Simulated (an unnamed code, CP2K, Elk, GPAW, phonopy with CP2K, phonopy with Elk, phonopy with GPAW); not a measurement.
The system is ZnSe (Stilleite), space group F-43m.

```
Zn Se
1.0
    -2.86630    0.00000    2.86630
     0.00000    2.86630    2.86630
    -2.86630    2.86630    0.00000
Zn Se
1 1
Direct
  0.00000 0.00000 0.00000
  0.25000 0.25000 0.25000
```

Computed with the unnamed code: DFT PBE, scalar-relativistic, plane waves, PAW. Run with cutoff 420 eV, 8×8×8 k-mesh, fixed occupations.

Predict the Born charge (rows field, columns displacement).

Neutrality makes the Born charges add up to zero. The most electronegative element, Se, alone carries negative charge. Mean Born charge (rows field, columns displacement): Zn1 2.11, Se2 -2.11 e.

Born charge (rows field, columns displacement) (e), principal values of the symmetric part by kind of site:

```
atom  atoms with these values    low  middle   high   mean
 Zn1                        1   2.11    2.11   2.11   2.11
 Se2                        1  -2.11   -2.11  -2.11  -2.11
```

In full for Se2:

```
-2.11  0.00  0.00
 0.00 -2.11  0.00
 0.00  0.00 -2.11
```

The run (unnamed code, DFPT phonons, PBE, ZnSe, 2 atoms, k-mesh 8×8×8, cutoff 420 eV) took 19 s on 4 threads of Intel Xeon 6975P-C (Granite Rapids), shared host.

[Host names and launcher messages were left out of these logs when they were recorded.]

[Logs are printed without paths, hosts, clocks, repeated set-up lines and the standing remarks that a program may print on its own settings, such as how far it seeks lower states.]

[Hosts, paths, dates, database ids (printed as entryN), source tags and the programs' standing remarks are cut or masked in the printed files.]
